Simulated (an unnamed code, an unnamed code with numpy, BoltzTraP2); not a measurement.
# Band extrema and thermoelectric coefficients of GaP, part 2 of 3

How do electrons and holes move in GaP? Find the band edges, their curvature and the transport coefficients against doping.

unnamed code; DFT LDA, scalar-relativistic, plane waves, PAW.

So far, gap on the ground-state mesh (eV): step 2 (a first look on a coarse mesh) 0.707; step 3 (relaxing cell and atoms, k-mesh 9×9×9, smearing width 0.02 eV) 0.743. The relaxed cell has a = 3.795, c = 18.893 Å (conventional setting).

## 4. Tight relaxation

The runs that follow take small differences, which need a base closer to rest than an ordinary relaxation gives.

input.yaml reads:

```yaml
crystal:
  lattice:
    - [1.8976971124, 1.0956357755, 6.2977165422]
    - [-1.8976971124, 1.0956357755, 6.2977165422]
    - [0.0, -2.1912720406, 6.297716457]
  atoms:
    - { symbol: Ga, position: [0.4359566878, 0.4359566878, 0.4359566878] }
    - { symbol: Ga, position: [0.5640433122, 0.5640433122, 0.5640433122] }
    - { symbol: P, position: [0.0580516794, 0.0580516794, 0.0580516794] }
    - { symbol: P, position: [0.9419483206, 0.9419483206, 0.9419483206] }
kpoints:
  mp_grid: { grid: [9, 9, 9] }
hamiltonian:
  xc: lda
scf:
  occupations: { method: fixed }
output:
  forces: true
  stress: true
  eigenvalues: true
relax:
  adjacent_minimum: "off"
  f_tol: 0.001
  max_steps: 60
  cell: { stress_tol: 0.01 }
```

Started as:

```bash
$ dft run input.yaml --threads 2 --pin off --max-ram 5120MiB --backend cpu --events-out ev --progress --plain --runs-dir out
```

Numbers of over 12 decimals in the logs are rounded to 6 here.

Output:

```text
[...]
Crystal: 4 atoms, lattice volume = 78.565 Å³
Basis set: ecut = 420 eV, 1533 PW (Γ), FFT grids on a1−a3, a2−a3, a3
Bands: 22, of which v1, the nominal top of the filled ones, is band 18 counted from 1 (17 counted from 0)
Symmetry: 12 space group operations
[...]
k-points: 85 of 729
[...]
cell:  # Å, volume = 78.5647 Å³
    - [1.897697, 1.095636, 6.297717]
    - [-1.897697, 1.095636, 6.297717]
    - [0.0, -2.191272, 6.297716]
  atoms:
    - { symbol: Ga, position: [0.4359566878, 0.4359566878, 0.4359566878] }
    - { symbol: Ga, position: [0.5640433122, 0.5640433122, 0.5640433122] }
    - { symbol: P, position: [0.0580516794, 0.0580516794, 0.0580516794] }
    - { symbol: P, position: [0.941948, 0.941948, 0.941948] }
[key lines of the parts left out:]
SCF converged after 6 iterations
Free energy (F): -8867.034134 eV
Fermi energy:    7.547683 eV
P = ⅓ Tr σ = -0.0026 GPa (-0.026 kbar)
```

Elapsed: 4.6 s, on 2 threads of Intel Xeon 6975P-C (Granite Rapids), shared host; peak memory 0.45 GiB; 9 s of CPU time.

Little changed from the start: no atom moved by 0.005 Å and no cell edge by 0.1 %.

## 5. Band mesh and path

Transport needs the bands over the whole zone. They are solved at fixed density on 18×18×18 points, with empty bands.

input.yaml, the sections that differ from step 4:

```yaml
kpoints:
  mp_grid: { grid: [9, 9, 9] }
  band_path:
    path:
      - [[0.0, 0.0, 0.0], [0.5, 0.5, 0.5], [0.81315548, 0.18684452, 0.5]]
      - [[0.5, -0.18684452, 0.18684452], [0.5, 0.0, 0.0], [0.0, 0.0, 0.0], [0.34342226, -0.34342226, 0.0]]
      - [[0.65657774, 0.0, 0.34342226], [0.5, 0.0, 0.5], [0.0, 0.0, 0.0]]
    npoints: 8
scf:
  occupations: { method: gaussian, width: 0.01 }
  n_extra_bands: 10
output:
  eigenvalues: true
  boltztrap: { nscf_kmesh: [18, 18, 18] }
checkpoint:
  read: start.run
  write: ck
  compress: false
  write_wavefunctions: false
  write_every: 100000
# crystal, hamiltonian: as in step 4
# relax: removed
```

Output:

```text
[...]
Crystal: 4 atoms, lattice volume = 78.565 Å³
Basis set: ecut = 420 eV, 1533 PW (Γ), FFT grids on a1−a3, a2−a3, a3
Bands: 28, of which v1, the nominal top of the filled ones, is band 18 counted from 1 (17 counted from 0)
Symmetry: 12 space group operations
[...]
k-points: 85 of 729
[...]
SCF iter   3: F=-8867.034134 eV  HF=-8867.034134 eV  |F-HF|=1.33e-10  |Δ(HF+E_count)|=  1.58e-10  Δρ=4.54e-7  dr2=1.85e-10  ethr=1.64e-12  ⟨swp⟩=1.0  Hψ=6658  notcnv=0
SCF 1 converged in 3 iterations: F = -8867.034134 eV  dr2 = 1.85e-10
[...]
NSCF: frozen V_eff on 59 k-points
[...]
SCF converged after 3 iterations
Free energy (F): -8867.034134 eV
[...]
Internal energy: -8867.034134 eV  (E = F + TS)
E sigma→0 (E₀):  -8867.034134 eV
Fermi energy:    7.918975 eV
[...]
--- Band table (eV; the first three rows and the last of 85) ---
  k-point 0: bands = [... 14 lower, 5.7096, 7.3037, 7.5477, 7.5477, 8.6944, 9.3835, 10.2605, 11.1552, ... 6 higher]
  k-point 1: bands = [... 14 lower, 5.5337, 6.3596, 7.0633, 7.1963, 9.4875, 9.7962, 10.4841, 11.4535, ... 6 higher]
  k-point 2: bands = [... 14 lower, 4.5760, 5.1539, 6.4052, 6.5338, 9.7562, 10.0695, 10.4627, 12.4424, ... 6 higher]
  k-point 84: bands = [... 14 lower, 4.9241, 5.5792, 6.4689, 7.0734, 9.5132, 10.3803, 11.3431, 11.6224, ... 6 higher]
```

It took 12 s on 2 threads; peak memory 0.78 GiB.

The electronic bands at the labelled points (eV, zero at the Fermi level of the run; v1 is the highest filled band, c1 the lowest empty one):

```tsv
point	v4	v3	v2	v1	c1	c2	c3	c4
Γ	-2.21	-0.61	-0.37	-0.37	0.78	1.47	2.34	3.24
halfway	-2.16	-2.16	-0.52	-0.52	0.79	2.19	3.33	3.33
T	-2.10	-2.10	-0.67	-0.67	0.81	2.10	3.43	3.43
halfway	-4.30	-3.38	-2.07	-2.02	1.83	2.49	3.12	4.01
H2	-4.80	-4.72	-4.03	-1.69	1.27	1.93	4.61	5.04
jump to H0	-4.80	-4.72	-4.03	-1.69	1.27	1.93	4.61	5.04
halfway	-5.13	-4.16	-4.05	-2.29	2.64	2.66	3.85	4.40
L	-5.12	-3.35	-3.30	-2.30	1.13	2.18	3.25	4.06
halfway	-3.77	-2.86	-1.72	-1.54	1.72	2.16	2.66	4.60
Γ	-2.21	-0.61	-0.37	-0.37	0.78	1.47	2.34	3.24
halfway	-4.45	-3.50	-2.81	-1.10	2.12	3.02	3.35	3.82
S0	-5.03	-4.37	-4.27	-1.74	1.14	2.93	3.26	5.22
jump to S2	-5.03	-4.37	-4.27	-1.74	1.14	2.93	3.26	5.22
halfway	-4.47	-4.28	-2.97	-1.24	0.60	2.02	2.36	3.36
F	-4.37	-3.66	-1.69	-0.99	0.28	0.90	1.18	3.55
halfway	-4.10	-3.04	-1.26	-1.17	1.35	1.64	3.26	3.84
Γ	-2.21	-0.61	-0.37	-0.37	0.78	1.47	2.34	3.24
```

The path shows an indirect gap of 0.65 eV (valence top at Γ, conduction bottom at F). The least direct gap is 1.15 eV.

## 6. Locating the extrema

An extremum need not lie on a mesh point. Small steps around each candidate give slope and curvature, and a Newton step moves towards the true extremum.

input.yaml, the sections that differ from step 5:

```yaml
kpoints:
  mp_grid: { grid: [9, 9, 9] }
output:
  eigenvalues: true
  eigenstates:
    kpoints:
      - [0.055555556, 0.055555556, 0.055555556]
      - [0.071833956, 0.039277155, 0.055555556]
      - [0.064953893, 0.064953893, 0.036758877]
      - [0.109577217, 0.109577217, 0.109577216]
      - [0.073711751, 0.050690616, 0.042264296]
      - [0.060420495, 0.03739936, 0.068846815]
      - [0.105265206, 0.082244071, 0.093754638]
      - [0.02886704, 0.005845905, 0.017356473]
      - [0.100400267, 0.100400267, 0.080463379]
      - [0.024002101, 0.024002101, 0.004065214]
      - [0.039277155, 0.071833956, 0.055555556]
      - [0.046157218, 0.046157218, 0.074352234]
      - [0.001533894, 0.001533894, 0.001533895]
      - [0.03739936, 0.060420495, 0.068846815]
      - [0.050690616, 0.073711751, 0.042264296]
      - [0.005845905, 0.02886704, 0.017356473]
      - [0.082244071, 0.105265206, 0.093754638]
      - [0.010710845, 0.010710845, 0.030647732]
      - [0.08710901, 0.08710901, 0.107045897]
# crystal, hamiltonian, scf, checkpoint: as in step 5
```

Output:

```text
[...]
Crystal: 4 atoms, lattice volume = 78.565 Å³
Basis set: ecut = 420 eV, 1533 PW (Γ), FFT grids on a1−a3, a2−a3, a3
Bands: 28, of which v1, the nominal top of the filled ones, is band 18 counted from 1 (17 counted from 0)
Symmetry: 12 space group operations
[...]
k-points: 85 of 729
[...]
SCF iter   3: F=-8867.034134 eV  HF=-8867.034134 eV  |F-HF|=1.33e-10  |Δ(HF+E_count)|=  1.58e-10  Δρ=4.54e-7  dr2=1.85e-10  ethr=1.64e-12  ⟨swp⟩=1.0  Hψ=6658  notcnv=0
SCF 1 converged in 3 iterations: F = -8867.034134 eV  dr2 = 1.85e-10
[...]
SCF converged after 3 iterations
Free energy (F): -8867.034134 eV
[...]
Internal energy: -8867.034134 eV  (E = F + TS)
E sigma→0 (E₀):  -8867.034134 eV
Fermi energy:    7.918975 eV
[...]
--- Band table (eV; the first three rows and the last of 85) ---
  k-point 0: bands = [... 14 lower, 5.7096, 7.3037, 7.5477, 7.5477, 8.6944, 9.3835, 10.2605, 11.1552, ... 6 higher]
  k-point 1: bands = [... 14 lower, 5.5337, 6.3596, 7.0633, 7.1963, 9.4875, 9.7962, 10.4841, 11.4535, ... 6 higher]
  k-point 2: bands = [... 14 lower, 4.5760, 5.1539, 6.4052, 6.5338, 9.7562, 10.0695, 10.4627, 12.4424, ... 6 higher]
  k-point 84: bands = [... 14 lower, 4.9241, 5.5792, 6.4689, 7.0734, 9.5132, 10.3803, 11.3431, 11.6224, ... 6 higher]
```

Run time: 2.4 s. Hardware: 2 threads; peak memory 0.45 GiB.

## 7. Search between mesh points

input.yaml, the sections that differ from step 6:

```yaml
output:
  eigenvalues: true
  eigenstates:
    kpoints:
      - [0.080613188, 0.080613188, 0.080613188]
      - [0.086039321, 0.075187055, 0.080613188]
      - [0.083745967, 0.083745967, 0.074347628]
      - [0.098620408, 0.098620408, 0.098620408]
      - [0.086665253, 0.078991542, 0.076182768]
      - [0.082234834, 0.074561123, 0.085043608]
      - [0.097183071, 0.08950936, 0.093346215]
      - [0.071717016, 0.064043305, 0.067880161]
      - [0.095561425, 0.095561425, 0.088915796]
      - [0.07009537, 0.07009537, 0.063449741]
      - [0.075187055, 0.086039321, 0.080613188]
      - [0.077480409, 0.077480409, 0.086878748]
      - [0.062605968, 0.062605968, 0.062605968]
      - [0.074561123, 0.082234834, 0.085043608]
      - [0.078991542, 0.086665253, 0.076182768]
      - [0.064043305, 0.071717016, 0.067880161]
      - [0.08950936, 0.097183071, 0.093346215]
      - [0.065664951, 0.065664951, 0.07231058]
      - [0.091131006, 0.091131006, 0.097776635]
# crystal, kpoints, hamiltonian, scf, checkpoint: as in step 6
```

Output:

```text
[...]
Crystal: 4 atoms, lattice volume = 78.565 Å³
Basis set: ecut = 420 eV, 1533 PW (Γ), FFT grids on a1−a3, a2−a3, a3
Bands: 28, of which v1, the nominal top of the filled ones, is band 18 counted from 1 (17 counted from 0)
Symmetry: 12 space group operations
[...]
k-points: 85 of 729
[...]
--- Band table (eV; the first three rows and the last of 85) ---
  k-point 0: bands = [... 14 lower, 5.7096, 7.3037, 7.5477, 7.5477, 8.6944, 9.3835, 10.2605, 11.1552, ... 6 higher]
  k-point 1: bands = [... 14 lower, 5.5337, 6.3596, 7.0633, 7.1963, 9.4875, 9.7962, 10.4841, 11.4535, ... 6 higher]
  k-point 2: bands = [... 14 lower, 4.5760, 5.1539, 6.4052, 6.5338, 9.7562, 10.0695, 10.4627, 12.4424, ... 6 higher]
  k-point 84: bands = [... 14 lower, 4.9241, 5.5792, 6.4689, 7.0734, 9.5132, 10.3803, 11.3431, 11.6224, ... 6 higher]
[key lines of the parts left out:]
SCF converged after 3 iterations
Free energy (F): -8867.034134 eV
Fermi energy:    7.918975 eV
```

It took 2.4 s on 2 threads; peak memory 0.45 GiB; 4.6 s of CPU time.

## 8. Curvature at the band edges

The curvature is taken from levels at small steps around each extremum, in 13 directions and at two step lengths.

input.yaml, the sections that differ from step 7:

```yaml
output:
  eigenvalues: true
  eigenstates:
    kpoints:
      - [0.0, -0.5, -0.5]
      - [0.002416223, -0.502416223, -0.5]
      - [0.001395007, -0.498604993, -0.502790014]
      - [0.008018502, -0.491981498, -0.491981498]
      - [0.002694946, -0.500722109, -0.501972838]
      - [0.000722109, -0.502694946, -0.498027162]
      - [0.007378465, -0.496038591, -0.494330063]
      - [-0.003961409, -0.507378465, -0.505669937]
      [... 151 more points cut here ...]
# crystal, kpoints, hamiltonian, scf, checkpoint: as in step 7
```

Output:

```text
[...]
Crystal: 4 atoms, lattice volume = 78.565 Å³
Basis set: ecut = 420 eV, 1533 PW (Γ), FFT grids on a1−a3, a2−a3, a3
Bands: 28, of which v1, the nominal top of the filled ones, is band 18 counted from 1 (17 counted from 0)
Symmetry: 12 space group operations
[...]
k-points: 85 of 729
[...]
SCF iter   3: F=-8867.034134 eV  HF=-8867.034134 eV  |F-HF|=1.33e-10  |Δ(HF+E_count)|=  1.58e-10  Δρ=4.54e-7  dr2=1.85e-10  ethr=1.64e-12  ⟨swp⟩=1.0  Hψ=6658  notcnv=0
SCF 1 converged in 3 iterations: F = -8867.034134 eV  dr2 = 1.85e-10
[...]
SCF converged after 3 iterations
Free energy (F): -8867.034134 eV
[...]
Internal energy: -8867.034134 eV  (E = F + TS)
E sigma→0 (E₀):  -8867.034134 eV
Fermi energy:    7.918975 eV
[...]
--- Band table (eV; the first three rows and the last of 85) ---
  k-point 0: bands = [... 14 lower, 5.7096, 7.3037, 7.5477, 7.5477, 8.6944, 9.3835, 10.2605, 11.1552, ... 6 higher]
  k-point 1: bands = [... 14 lower, 5.5337, 6.3596, 7.0633, 7.1963, 9.4875, 9.7962, 10.4841, 11.4535, ... 6 higher]
  k-point 2: bands = [... 14 lower, 4.5760, 5.1539, 6.4052, 6.5338, 9.7562, 10.0695, 10.4627, 12.4424, ... 6 higher]
  k-point 84: bands = [... 14 lower, 4.9241, 5.5792, 6.4689, 7.0734, 9.5132, 10.3803, 11.3431, 11.6224, ... 6 higher]
```

Elapsed: 4.7 s, on 2 threads; peak memory 0.45 GiB; 9.1 s of CPU time.

This step gave:

```yaml
gap: 0.6524 eV
least_direct_gap_at_the_extrema: 1.147 eV
```

Principal masses from central differences at 0.008 and 0.03 1/Å; none where several bands meet, where no mass tensor could be fitted or where the gap at the point is too small for a parabola. Band extrema:

```tsv
band	point	k1	k2	k3	valleys in the zone	degeneracy	E - E_VBM (eV)	direct gap there (eV)	m1 (m_e)	m2 (m_e)	m3 (m_e)	DOS mass of one valley (m_e)	conductivity mass (m_e)	non-parabolicity (1/eV)
conduction	F	0	-0.5	-0.5	3	1	0.6524	1.27	0.168	0.357	0.406	0.29	0.267	-
conduction	Γ-T 0.16	0.0818	0.0818	0.0818	2	1	1.144	1.164	0.15	0.15	4.93	0.48	0.221	-
valence	Γ	0	0	0	1	2	0	1.147	-	-	-	-	-	-
```

Cartesian directions of the cell. Directional masses, by row:

```tsv
band	point	branch from the edge	offset from the edge (eV)	m along 100 (m_e)	m along 010 (m_e)	m along 001 (m_e)	m along 110 (m_e)	m along 101 (m_e)	m along 011 (m_e)	m along 111 (m_e)
conduction	F	1	0	0.247	0.311	0.253	0.23	0.4	0.366	0.378
conduction	Γ-T 0.16	1	0	0.15	0.15	5.07	0.15	0.29	0.29	0.221
valence	Γ	1	0	0.483	0.483	1.28	0.483	0.796	1.82	0.464
valence	Γ	2	0	0.0916	0.0916	1.28	0.0916	0.167	0.149	0.143
```

Band alignment, in eV, zero at the valence-band maximum:

```tsv
	energy (eV)
conduction F	0.65
conduction Γ-T 0.16	1.14
valence Γ	0.00
valence Γ	0.00
```

The refined gap is 0.652 eV, 90 meV under the value on the ground-state mesh, which misses an extremum.

## 9. Transport from the interpolated bands

Boltzmann transport with one relaxation time: doping only moves the chemical potential, and τ drops out of the Seebeck and Hall coefficients.

This step: DFT LDA, scalar-relativistic, plane waves, PAW (unnamed code with numpy post-processing).

Numbers from this step:

| Item | Value |
| --- | --- |
| hole density-of-states mass at 300 K | 0.895 m_e, all valleys |
| electron density-of-states mass at 300 K | 0.696 m_e, all valleys; rough where light |
| gap used | 0.6524 eV |

Rigid bands, constant relaxation time; rows that the mesh does not resolve are left out; y agrees with x. Transport, by row, the first 40 of 48 rows:

```tsv
T (K)	doping (cm^-3, + holes)	mu - E_VBM (eV)	S x (uV/K)	S z (uV/K)	sigma/tau x (1/(Ω m s))	sigma/tau z (1/(Ω m s))	kappa_e/tau x (W/(m K s))	kappa_e/tau z (W/(m K s))	S² sigma/tau x (W/(m K² s))	S² sigma/tau z (W/(m K² s))	R_H, B along z (cm³/C)	Lorenz number (1e-8 V²/K²)	conductivity mass (m_e)	minority/majority carriers	mean S with tau ~ 1/DOS (uV/K)
300	-1.00e21	0.9857	-35.7	-36.9	5.50e19	8.70e19	3.96e14	6.20e14	7.01e10	1.18e11	-0.00444	2.39	0.429	5.90e-19	-17.4
300	-3.00e20	0.8259	-67.9	-74.2	1.90e19	2.78e19	1.32e14	1.92e14	8.78e10	1.53e11	-0.0175	2.3	0.385	9.50e-16	-36.8
300	-1.00e20	0.7434	-112.4	-122.3	7.09e18	9.48e18	4.75e13	6.51e13	8.96e10	1.42e11	-0.0559	2.26	0.357	6.90e-14	-61.4
300	-3.00e19	0.6858	-181.3	-193.1	2.33e18	2.91e18	1.48e13	1.96e13	7.67e10	1.09e11	-0.192	2.16	0.335	2.10e-12	-119.2
300	-1.00e19	0.6479	-261.8	-273.9	8.10e17	9.85e17	4.97e12	6.48e12	5.56e10	7.39e10	-0.581	2.1	0.324	2.80e-11	-196
300	-3.00e18	0.6132	-359.9	-372	2.48e17	2.97e17	1.49e12	1.94e12	3.20e10	4.11e10	-1.94	2.07	0.32	3.50e-10	-292.6
300	-1.00e18	0.5837	-452.8	-465	8.29e16	9.93e16	4.97e11	6.45e11	1.70e10	2.15e10	-5.84	2.06	0.319	3.30e-9	-385.2
300	-1.00e17	0.5237	-650.5	-662.6	8.31e15	9.94e15	4.97e10	6.45e10	3.52e9	4.36e9	-58.4	2.06	0.318	3.40e-7	-582.6
300	1.00e17	0.1385	698.4	689.9	9.76e15	1.97e15	5.72e10	1.14e10	4.76e9	9.38e8	81.9	1.95	0.393	3.40e-7	633.7
300	1.00e18	0.0786	500.4	491.9	9.77e16	1.97e16	5.72e11	1.14e11	2.45e10	4.77e9	8.16	1.95	0.393	3.30e-9	436.1
300	3.00e18	0.0495	406.6	398.2	2.93e17	5.90e16	1.72e12	3.43e11	4.85e10	9.36e9	2.7	1.95	0.393	3.60e-10	343.2
300	1.00e19	0.0158	305.7	297.5	9.80e17	1.96e17	5.73e12	1.14e12	9.16e10	1.73e10	0.79	1.95	0.392	2.90e-11	245.3
300	3.00e19	-0.0194	217.8	210.3	2.96e18	5.82e17	1.73e13	3.46e12	1.40e11	2.58e10	0.247	1.95	0.39	2.50e-12	165.1
300	1.00e20	-0.0722	129.5	126.3	9.99e18	1.88e18	5.96e13	1.20e13	1.68e11	3.00e10	0.0649	2	0.387	9.80e-14	92.1
300	3.00e20	-0.1533	66	75.3	2.84e19	5.34e18	1.88e14	4.04e13	1.24e11	3.03e10	0.0186	2.24	0.408	1.40e-15	34.4
300	1.00e21	-0.3034	34.5	60.2	7.36e19	2.12e19	5.25e14	1.55e14	8.75e10	7.67e10	0.00548	2.39	0.502	1.30e-18	14.4
600	-1.00e21	0.9763	-72.5	-71.8	5.45e19	8.53e19	7.80e14	1.15e15	2.87e11	4.40e11	-0.00443	2.32	0.435	4.40e-10	-34.7
600	-3.00e20	0.8079	-125.6	-133.1	1.84e19	2.73e19	2.40e14	3.50e14	2.90e11	4.84e11	-0.0171	2.16	0.395	3.80e-8	-75
600	-1.00e20	0.7111	-193.4	-204.8	6.62e18	9.30e18	8.31e13	1.18e14	2.47e11	3.90e11	-0.0543	2.1	0.375	7.40e-7	-128.6
600	-3.00e19	0.632	-282.8	-296.1	2.08e18	2.82e18	2.56e13	3.59e13	1.66e11	2.47e11	-0.186	2.08	0.364	1.10e-5	-210.9
600	-1.00e19	0.57	-372.3	-386.4	7.03e17	9.45e17	8.74e12	1.20e13	9.75e10	1.41e11	-0.561	2.09	0.36	1.10e-4	-298.3
600	-3.00e18	0.5059	-471.6	-488	2.13e17	2.84e17	3.12e12	3.72e12	4.73e10	6.77e10	-1.86	2.34	0.358	0.0013	-398.1
600	-1.00e18	0.449	-543.7	-578	7.28e16	9.61e16	2.46e12	1.55e12	2.15e10	3.21e10	-5.26	4.46	0.354	0.012	-481.6
600	-1.00e17	0.3567	-171.7	-615	1.88e16	1.75e16	6.35e12	2.05e12	5.54e8	6.61e9	-1.68	44.6	-	0.41	-344.8
600	1.00e17	0.311	379.9	-299.2	2.12e16	9.92e15	5.67e12	3.34e12	3.06e9	8.88e8	18.3	46.7	-	0.41	141.8
600	1.00e18	0.2188	576.1	515.8	9.71e16	2.04e16	2.21e12	1.85e12	3.22e10	5.41e9	6.42	4.88	0.399	0.012	506.7
600	3.00e18	0.162	494.3	498.4	2.86e17	5.74e16	3.43e12	1.37e12	6.98e10	1.43e10	2.2	2.18	0.404	0.0013	435.1
600	1.00e19	0.0983	392.7	405.3	9.50e17	1.90e17	1.02e13	2.91e12	1.47e11	3.12e10	0.658	1.86	0.405	1.20e-4	335.5
600	3.00e19	0.0371	300	315	2.84e18	5.68e17	3.05e13	8.38e12	2.56e11	5.63e10	0.215	1.85	0.406	1.20e-5	244.7
600	1.00e20	-0.0398	202.4	222.9	9.34e18	1.88e18	1.03e14	2.88e13	3.82e11	9.34e10	0.0614	1.91	0.411	8.00e-7	151
600	3.00e20	-0.1342	124.3	158	2.64e19	5.68e18	3.17e14	9.24e13	4.07e11	1.42e11	0.019	2.07	0.434	4.30e-8	75.7
600	1.00e21	-0.2931	67.2	109.6	7.16e19	2.23e19	9.58e14	3.29e14	3.24e11	2.68e11	0.00571	2.26	0.511	5.90e-10	33.4
900	-1.00e21	0.959	-109.8	-103.8	5.41e19	8.26e19	1.18e15	1.59e15	6.52e11	8.91e11	-0.00446	2.3	0.443	6.10e-7	-53.1
900	-3.00e20	0.7775	-174.4	-178.2	1.77e19	2.65e19	3.53e14	4.84e14	5.39e11	8.41e11	-0.0166	2.14	0.409	2.10e-5	-110.7
900	-1.00e20	0.6612	-251.7	-259.7	6.21e18	9.02e18	1.22e14	1.64e14	3.94e11	6.08e11	-0.052	2.12	0.394	2.80e-4	-180.2
900	-3.00e19	0.5559	-342.1	-356.3	1.92e18	2.74e18	4.84e13	5.25e13	2.25e11	3.48e11	-0.173	2.52	0.386	0.0037	-269.4
900	-1.00e19	0.4694	-387.8	-438.9	6.92e17	9.49e17	4.80e13	2.61e13	1.04e11	1.83e11	-0.441	5.82	-	0.032	-336.3
900	-3.00e18	0.3926	-239.5	-472.2	3.30e17	3.74e17	8.06e13	2.99e13	1.89e10	8.34e10	-0.396	20.5	-	0.23	-293.4
900	-1.00e18	0.356	-37.4	-431.5	2.84e17	2.52e17	9.19e13	3.90e13	3.97e8	4.68e10	0.189	30.2	-	0.59	-171.4
900	-1.00e17	0.3376	80.4	-381.8	2.84e17	2.12e17	9.16e13	4.47e13	1.84e9	3.10e10	0.558	32.4	-	0.95	-80.5
```

Mean of the diagonal. Seebeck coefficient against p-type doping:

```tsv
p-type doping (cm^-3)	300 K (μV/K)	600 K (μV/K)	900 K (μV/K)
1.0e17	696	154	-51.5
1.0e18	498	556	46.3
3.0e18	404	496	217
1.0e19	303	397	386
3.0e19	215	305	358
1.0e20	128	209	268
3.0e20	69.1	136	187
1.0e21	43.1	81.3	115
```

Table of density of states by energy, zero at the valence-band maximum; read off at these points:

```tsv
energy (eV)	density of states (states/eV/cell)
-1.4	2.77
-1.2	2.47
-1.0	1.87
-0.8	1.13
-0.6	0.753
-0.4	0.626
-0.2	0.299
0.0	0.011
0.2	0
0.4	0
0.6	0
0.8	0.212
1.0	0.458
1.2	0.771
1.4	1.32
1.6	1.60
1.8	1.73
2.0	2.13
```

The hot, lightly doped rows show conduction by both carriers. Its onset is set by the gap, which a semilocal level does not get right.

Settings: bands on 18×18×18 points, 3240 star functions (5 a point), sums on 120×120×120; no shift of the gap.

The thermal density-of-states mass of electrons, 0.70 mₑ, differs from 0.60 mₑ from the curvature and the valley count: higher valleys or non-parabolic bands add states within kT.

(Part 2 of 3 ends here.)

[Launcher and loader lines and one remark on files are left out of these logs.]

[Logs are printed without paths, hosts, clocks, repeated set-up lines and the standing remarks that a program may print on its own settings, such as how far it seeks lower states.]

[Hosts, paths, dates, database ids (printed as entryN), source tags and the programs' standing remarks are cut or masked in the printed files.]
